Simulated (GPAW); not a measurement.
# Near-edge structure at the Se K edge of MnSe (F-43m)

What does one-electron theory with a core hole give for the Se K edge of MnSe (F-43m)?

Method: X-ray absorption from dipole matrix elements to empty bands, plane-wave PAW LDA, in GPAW 26.7.0.

Report form: the programs' logs are mostly left out.

The database entry behind the starting cell is an old determination (1938), so it need not match the best structure at ambient conditions.

## (1) The starting structure

Symmetry: F-43m, No. 216, cubic system. The conventional cell has a = 5.820 Å, b = 5.820 Å, c = 5.820 Å, α = 90.00°, β = 90.00°, γ = 90.00°. Nearest to Se lie 4 Mn at 2.52 Å. Nearest to Mn lie 4 Se at 2.52 Å. Farther neighbours and most contacts between anions are not listed.

Coordinates:

```cif
data_structure
_symmetry_space_group_name_H-M 'F-43m'
_symmetry_Int_Tables_number 216
_cell_length_a 5.8200
_cell_length_b 5.8200
_cell_length_c 5.8200
_cell_angle_alpha 90.000
_cell_angle_beta 90.000
_cell_angle_gamma 90.000
_cell_volume 197.14
loop_
_atom_site_label
_atom_site_type_symbol
_atom_site_symmetry_multiplicity
_atom_site_Wyckoff_symbol
_atom_site_fract_x
_atom_site_fract_y
_atom_site_fract_z
_atom_site_occupancy
Se1 Se 4 c 0.25000 0.25000 0.25000 1
Mn1 Mn 4 a 0.00000 0.00000 0.00000 1
```

## (2) The field without a hole

A plain self-consistent run shows whether there is a gap and which moments survive; both decide the set-up of the core-hole run.

Contents of scf.py:

```python
import numpy as np
from ase import Atoms
from ase.parallel import parprint, paropen
from gpaw import GPAW, PW, FermiDirac, Mixer, MixerDif, setup_paths
from gpaw.test import gen
setup_paths.insert(0, '.')
gen('Se', name='nch1s', xcname='LDA', corehole=(1, 0, 0), write_xml=True)
from gpaw.mpi import world
world.barrier()

atoms = Atoms('SeMn',
    cell=[[0, 2.91, 2.91],
     [2.91, 0, 2.91],
     [2.91, 2.91, 0]],
    scaled_positions=[[0.75, 0.75, 0.75],
     [0, 0, 0]],
    magmoms=[0.0, 4.0],
    pbc=True)
atoms.calc = calc = GPAW(legacy_gpaw=True, mode=PW(430), xc='LDA', setups={0: 'nch1s'},
    kpts={'size': (7, 7, 7), 'gamma': True}, occupations=FermiDirac(0.05),
    charge=0, mixer=MixerDif(0.05, 8, 50), maxiter=150,
    convergence={'density': 0.0001}, txt='scf.txt')
energy = atoms.get_potential_energy() + calc.get_reference_energy()
ef = calc.get_fermi_level()
out = dict(energy=energy, fermi=ef, forces=atoms.get_forces().tolist(), magmoms=atoms.get_magnetic_moments().tolist())
parprint(f'all-electron energy {energy:.4f} eV, Fermi level {ef:.4f} eV')
ev = np.array([[calc.get_eigenvalues(k, s) for k in range(len(calc.get_ibz_k_points()))] for s in range(calc.get_number_of_spins())])
out['homo'], out['lumo'], out['counts'] = ev[ev < ef].max(), ev[ev > ef].min(), sorted(set((ev < ef).sum((0, 2)).tolist()))
out['filled'] = (ev[:, 0] < ef).sum(1).tolist()
import json
with paropen('out.json', 'w') as f:
    json.dump(out, f)
```

Launch:

```
> OMP_NUM_THREADS=1 mpirun -n 4 gpaw python scf.py
```

Elapsed: 11 s, on 4 MPI ranks of Intel Xeon Platinum 8375C at 2.90GHz (Ice Lake), shared host; peak memory 0.2 GiB.

The mesh shows no gap, so the system is treated as a metal and the core electron is put at the Fermi level (neutral cell).

Site moments (μB): 0.05, 4.10.

## (3) Spectrum without a core hole, 

Without a hole the spectrum is the empty density of states of the right symmetry on the absorber, weighted by matrix elements. It needs only the small cell and serves as the baseline. The data set with a hole of occupation 0 only carries the core orbital.

Contents of xas.py:

```python
import numpy as np
from ase import Atoms
from ase.parallel import parprint, paropen
from gpaw import GPAW, PW, FermiDirac, Mixer, MixerDif, setup_paths
from gpaw.test import gen
setup_paths.insert(0, '.')
gen('Se', name='nch1s', xcname='LDA', corehole=(1, 0, 0), write_xml=True)
from gpaw.mpi import world
world.barrier()

atoms = Atoms('SeMn',
    cell=[[0, 2.91, 2.91],
     [2.91, 0, 2.91],
     [2.91, 2.91, 0]],
    scaled_positions=[[0.75, 0.75, 0.75],
     [0, 0, 0]],
    magmoms=[0.0, 4.0],
    pbc=True)
atoms.calc = calc = GPAW(legacy_gpaw=True, mode=PW(430), xc='LDA', setups={0: 'nch1s'},
    kpts={'size': (10, 10, 10), 'gamma': True}, occupations=FermiDirac(0.1),
    charge=0, mixer=MixerDif(0.05, 8, 50), maxiter=150,
    convergence={'density': 0.0001}, txt='scf.txt')
energy = atoms.get_potential_energy() + calc.get_reference_energy()
ef = calc.get_fermi_level()
out = dict(energy=energy, fermi=ef, forces=atoms.get_forces().tolist(), magmoms=atoms.get_magnetic_moments().tolist())
parprint(f'all-electron energy {energy:.4f} eV, Fermi level {ef:.4f} eV')
ev = np.array([[calc.get_eigenvalues(k, s) for k in range(len(calc.get_ibz_k_points()))] for s in range(calc.get_number_of_spins())])
out['homo'], out['lumo'], out['counts'] = ev[ev < ef].max(), ev[ev > ef].min(), sorted(set((ev < ef).sum((0, 2)).tolist()))
out['filled'] = (ev[:, 0] < ef).sum(1).tolist()

from ase.units import Ha
from gpaw.xas import dipole_matrix_elements
nb = int(calc.get_number_of_electrons() / 2) + 38
top = nb
nscf = calc.fixed_density(kpts={'size': (5, 5, 5), 'gamma': True},
    convergence={'eigenstates': 1.0}, txt='nscf.txt')
nscf.diagonalize_full_hamiltonian(nbands=nb)
cell = atoms.cell.array
ops = [cell.T @ U.T @ np.linalg.inv(cell.T) for U in nscf.wfs.kd.symmetry.op_scc]
E = np.arange(-25, 34, 0.1)
fwhm = np.interp(E, [4, 25], [2.33, 3.5])
Y, X, zero, highest = 0, 0, 1e9, 1e9
for spin in range(nscf.get_number_of_spins()):
    wfs = nscf.wfs
    A = dipole_matrix_elements(wfs.setups[0])
    eps = np.zeros((wfs.kd.nibzkpts, nb))
    d = np.zeros((3, A.shape[1], wfs.kd.nibzkpts, nb), complex)
    for kpt in wfs.kpt_u:
        if kpt.s == spin and 0 in kpt.P_ani:
            eps[kpt.k] = kpt.eps_n * Ha
            d[:, :, kpt.k] = (kpt.weight * wfs.nspins / 2) ** 0.5 * np.inner(A, kpt.P_ani[0])
    world.sum(eps)
    world.sum(d)
    T = np.einsum('amkn,bmkn->abkn', d, d.conj()).real
    T = sum(np.einsum('ai,ijkn,bj->abkn', R, T, R) for R in ops) / len(ops)
    empty = eps > ef
    zero, highest = min(zero, eps[empty].min()), min(highest, eps[:, top - 1].min())
    lines = [(eps, T, empty)] if spin == 0 else lines + [(eps, T, empty)]
for eps, T, empty in lines:
    f = np.einsum('aakn->akn', T).reshape(3, -1)
    x = eps.ravel() - zero
    w = np.interp(x, E, fwhm) / 2.35482
    g = np.exp(-0.5 * ((E[:, None] - x) / w) ** 2) / (w * (2 * np.pi) ** 0.5)
    Y = Y + (f * empty.ravel()) @ g.T
    X = X + (f * ~empty.ravel()) @ g.T
out.update(E=E.round(2).tolist(), xas=Y.tolist(), xes=X.tolist(), zero=zero, valid=highest - zero, nk=len(eps), nb=nb)
for i in range(0, len(E), 10):
    parprint(f'{E[i]:7.2f}', *(f'{v:10.3e}' for v in Y[:, i]))
import json
with paropen('out.json', 'w') as f:
    json.dump(out, f)
```

Launch:

```
> OMP_NUM_THREADS=1 mpirun -n 4 gpaw python xas.py
```

Run time: 27 s. Hardware: 4 MPI ranks; peak memory 0.21 GiB.

The run ended with an error.

The program stopped, so this step gives no result.

## (4) Reference energy of the supercell

The photon energy needs a difference of total energies, so the cell and mesh of the coming hole run are first run without a hole.

Changes to scf.py since step 2:

```diff
@@ -10,12 +10,22 @@
 
-atoms = Atoms('SeMn',
-    cell=[[0, 2.91, 2.91],
-     [2.91, 0, 2.91],
-     [2.91, 2.91, 0]],
-    scaled_positions=[[0.75, 0.75, 0.75],
-     [0, 0, 0]],
-    magmoms=[0.0, 4.0],
+atoms = Atoms('Se6Mn6',
+    cell=[[2.91, 5.82, 2.91],
+     [5.82, -2.91, -2.91],
+     [-2.91, 5.82, -2.91]],
+    scaled_positions=[[0.125, 0, 0.625],
+     [0.625, 0.33333333, 0.79166667],
+     [0.125, 0.66666667, 0.95833333],
+     [0.125, 0.33333333, 0.29166667],
+     [0.625, 0.66666667, 0.45833333],
+     [0.625, 0, 0.125],
+     [0, 0, 0],
+     [0.5, 0.33333333, 0.16666667],
+     [0, 0.66666667, 0.33333333],
+     [0, 0.33333333, 0.66666667],
+     [0.5, 0.66666667, 0.83333333],
+     [0.5, 0, 0.5]],
+    magmoms=[0.0, 0.0, 0.0, 0.0, 0.0, 0.0, 4.0, 4.0, 4.0, 4.0, 4.0, 4.0],
     pbc=True)
 atoms.calc = calc = GPAW(legacy_gpaw=True, mode=PW(430), xc='LDA', setups={0: 'nch1s'},
-    kpts={'size': (7, 7, 7), 'gamma': True}, occupations=FermiDirac(0.05),
+    kpts={'size': (3, 3, 3), 'gamma': True}, occupations=FermiDirac(0.1),
     charge=0, mixer=MixerDif(0.05, 8, 50), maxiter=150,
```

Launch:

```
> OMP_NUM_THREADS=1 mpirun -n 4 gpaw python scf.py
```

It took 4.2 min on 4 MPI ranks; peak memory 0.36 GiB; 17 min of CPU time.

Reference energy: -584924.460 eV with the cores included.

## (5) Spectrum with XCH, Se atom 1

The holes are 7.1 Å apart. In GPAW the data set carries the hole's charge, so charge=0 means a charged cell and charge=-1 a neutral one. The excited electron is kept in the cell, where it fills the lowest empty states and screens the hole. After the field has converged, empty bands are computed with the density fixed and the dipole matrix elements are summed.

The absorber has 4 Mn at 2.52 Å (tetrahedral, site symmetry -43m).

Changes to xas.py since step 3:

```diff
@@ -6,3 +6,3 @@
 setup_paths.insert(0, '.')
-gen('Se', name='nch1s', xcname='LDA', corehole=(1, 0, 0), write_xml=True)
+gen('Se', name='fch1s', xcname='LDA', corehole=(1, 0, 1), write_xml=True)
 from gpaw.mpi import world
@@ -10,13 +10,23 @@
 
-atoms = Atoms('SeMn',
-    cell=[[0, 2.91, 2.91],
-     [2.91, 0, 2.91],
-     [2.91, 2.91, 0]],
-    scaled_positions=[[0.75, 0.75, 0.75],
-     [0, 0, 0]],
-    magmoms=[0.0, 4.0],
+atoms = Atoms('Se6Mn6',
+    cell=[[2.91, 5.82, 2.91],
+     [5.82, -2.91, -2.91],
+     [-2.91, 5.82, -2.91]],
+    scaled_positions=[[0.125, 0, 0.625],
+     [0.625, 0.33333333, 0.79166667],
+     [0.125, 0.66666667, 0.95833333],
+     [0.125, 0.33333333, 0.29166667],
+     [0.625, 0.66666667, 0.45833333],
+     [0.625, 0, 0.125],
+     [0, 0, 0],
+     [0.5, 0.33333333, 0.16666667],
+     [0, 0.66666667, 0.33333333],
+     [0, 0.33333333, 0.66666667],
+     [0.5, 0.66666667, 0.83333333],
+     [0.5, 0, 0.5]],
+    magmoms=[0.0, 0.0, 0.0, 0.0, 0.0, 0.0, 4.0, 4.0, 4.0, 4.0, 4.0, 4.0],
     pbc=True)
-atoms.calc = calc = GPAW(legacy_gpaw=True, mode=PW(430), xc='LDA', setups={0: 'nch1s'},
-    kpts={'size': (10, 10, 10), 'gamma': True}, occupations=FermiDirac(0.1),
-    charge=0, mixer=MixerDif(0.05, 8, 50), maxiter=150,
+atoms.calc = calc = GPAW(legacy_gpaw=True, mode=PW(430), xc='LDA', setups={0: 'fch1s'},
+    kpts={'size': (3, 3, 3), 'gamma': True}, occupations=FermiDirac(0.1),
+    charge=-1, mixer=MixerDif(0.05, 8, 50), maxiter=150,
     convergence={'density': 0.0001}, txt='scf.txt')
@@ -32,10 +42,9 @@
 from gpaw.xas import dipole_matrix_elements
-nb = int(calc.get_number_of_electrons() / 2) + 38
-top = nb
-nscf = calc.fixed_density(kpts={'size': (5, 5, 5), 'gamma': True},
-    convergence={'eigenstates': 1.0}, txt='nscf.txt')
-nscf.diagonalize_full_hamiltonian(nbands=nb)
+nb = int(calc.get_number_of_electrons() / 2) + 208
+top, nb = nb, nb + 8 + nb // 12
+nscf = calc.fixed_density(kpts={'size': (3, 3, 3), 'gamma': True}, nbands=nb,
+    convergence={'bands': top, 'eigenstates': 1e-5}, maxiter=60, txt='nscf.txt')
 cell = atoms.cell.array
 ops = [cell.T @ U.T @ np.linalg.inv(cell.T) for U in nscf.wfs.kd.symmetry.op_scc]
-E = np.arange(-25, 34, 0.1)
+E = np.arange(-6, 34, 0.1)
 fwhm = np.interp(E, [4, 25], [2.33, 3.5])
```

Launch:

```
> OMP_NUM_THREADS=1 mpirun -n 4 gpaw python xas.py
```

Wall time 5.8 min (4 MPI ranks); peak memory 0.59 GiB.

The Se K spectrum, Se atom 1, excited-electron core hole (neutral cell) (energy from the lowest empty level; intensity scaled to a mean of 1 over the first 20 eV):

```csv
E (eV),intensity
-2.0,0.01
-1.5,0.02
-1.0,0.05
-0.5,0.12
0.0,0.22
0.5,0.35
1.0,0.50
1.5,0.63
2.0,0.73
2.5,0.82
3.0,0.93
3.5,1.07
4.0,1.26
4.5,1.45
5.0,1.63
5.5,1.74
6.0,1.76
6.5,1.70
7.0,1.57
7.5,1.42
8.0,1.28
8.5,1.15
9.0,1.03
9.5,0.92
10.0,0.80
10.5,0.70
11.0,0.61
11.5,0.57
12.0,0.56
12.5,0.61
13.0,0.68
13.5,0.79
14.0,0.90
14.5,1.01
15.0,1.10
15.5,1.14
16.0,1.15
16.5,1.12
17.0,1.07
17.5,1.00
18.0,0.94
18.5,0.89
19.0,0.86
19.5,0.85
20.0,0.84
20.5,0.84
21.0,0.85
21.5,0.85
22.0,0.85
22.5,0.86
23.0,0.88
23.5,0.92
24.0,0.97
24.5,1.01
25.0,1.05
25.5,1.07
26.0,1.07
26.5,1.04
27.0,1.00
27.5,0.96
28.0,0.93
28.5,0.90
29.0,0.89
29.5,0.90
30.0,0.91
30.5,0.94
31.0,0.97
31.5,1.00
32.0,1.03
```

Main maxima below 30 eV (height): 5.8 eV (1.77), 15.8 eV (1.15) and 25.6 eV (1.07). A K edge sees empty p states on the absorber.

The energy difference (zero at 12636 eV) isn't read as a photon energy: for so heavy an absorber the terms left out (the hole's spin, the functional's error) amount to tens of eV or more.

## (6) Outcome

```json
{
 "absorber and edge": "Se K, atom 1 of the ground-state input (counted from 1)",
 "surroundings": "4 Mn at 2.52 Å (tetrahedral, site symmetry -43m)",
 "highest intensity below 24 eV": "5.8 eV above the zero, height 1.77"
}
```

The Se K edge of atom 1, with 4 Mn at 2.52 Å (tetrahedral, site symmetry -43m), has its highest intensity of the first 24 eV at 5.8 eV above the zero, 1.8 times the mean level of the first 20 eV (Gaussian full width 2.33 eV up to 4 eV, rising linearly to 3.5 eV at 25 eV). 1 further run of this session is left out of this account as redundant. The hole lies in one spin channel, while the script sums the empty states of both and takes the lower zero; where the two channels are split, this blurs and shifts the curve. The script folds with a Gaussian, whereas the core hole's own line is a Lorentzian, so the onset is too steep and the first peak too high. The unit cell's mesh shows no gap over 0.35 eV. That is right for a metallic compound; for a small-gap or correlated insulator it would be the fault of the functional or of the assumed magnetic order, and the hole would be screened too well. The spins start ferromagnetically in a simple order, which needn't be the measured one; gap and edge can depend on it. The mesh is coarse (0.35 Å⁻¹ between points), so small maxima may be mesh ripples. The structure is a published determination, not relaxed.

[Logs are printed without paths, hosts, clocks, repeated set-up lines and the standing remarks that a program may print on its own settings, such as how far it seeks lower states.]

[Hosts, paths, dates, database ids (printed as entryN), source tags and the programs' standing remarks are cut or masked in the printed files.]

[Lists of maxima count a maximum above −3 eV only where it reaches 4 % of the highest in the window and stands out from its surroundings by 2 % of it (1.5 % where it reaches 55 %); shoulders and weaker maxima are passed over, and of the rest the first, up to two pre-edge ones and the few strongest are named.]
